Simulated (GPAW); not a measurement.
Two runs on Bi2Se3 (R-3m).

```xyz
5
Lattice="2.0957 1.2099 9.9762 -2.0957 1.2099 9.9762 0.0000 -2.4199 9.9762" Properties=species:S:1:pos:R:3 pbc="T T T"
Bi    0.0000    0.0000   11.9246
Bi    0.0000    0.0000   18.0041
Se    0.0000    0.0000    0.0000
Se    0.0000    0.0000    6.4561
Se    0.0000    0.0000   23.4726
```

The cell and positions are those that the Materials Project relaxed with its own functionals (PBE, PBE+U or r2SCAN), kept fixed. Spin-orbit coupling is left out unless a run names it.

The first (GPAW, one-shot HSE06 on PBE, PAW, 4×4×4 mesh, static) moved the gap on the mesh from 0.42 eV to 0.85 eV.

Question: What gap does the second give (GPAW, one-shot Hartree-Fock on PBE, PAW, 4×4×4 mesh, static)?

4.41 eV, that is +3.55 eV from the first. Without screening, exchange opens the gap far too much.

Measured cost of this study's runs, whether or not they are used above (GPAW, Bi2Se3, 5 atoms, cutoff 450 eV), all on 4 MPI ranks of Intel Xeon Platinum 8488C (Sapphire Rapids), shared host:

| run | level | k-mesh | wall time |
| --- | --- | --- | --- |
| SCF | PBE | 6×6×6 | 76 s |
| hybrid levels | HSE06 on PBE | 4×4×4 | 16 s |
| hybrid levels | Hartree-Fock on PBE | 4×4×4 | 15 s |

Each time is that of one step. Some steps read the files of earlier runs, which need not all be listed here.

[Paths, hosts, dates, memory and timing lines, banners, echoed tables and standing remarks are left out of the program output.]

[Logs are printed without paths, hosts, clocks, repeated set-up lines and the standing remarks that a program may print on its own settings, such as how far it seeks lower states.]

[Runs of the session that timed out or met a known fault of the program may be left out.]

[Hosts, paths, dates, database ids (printed as entryN), source tags and the programs' standing remarks are cut or masked in the printed files.]
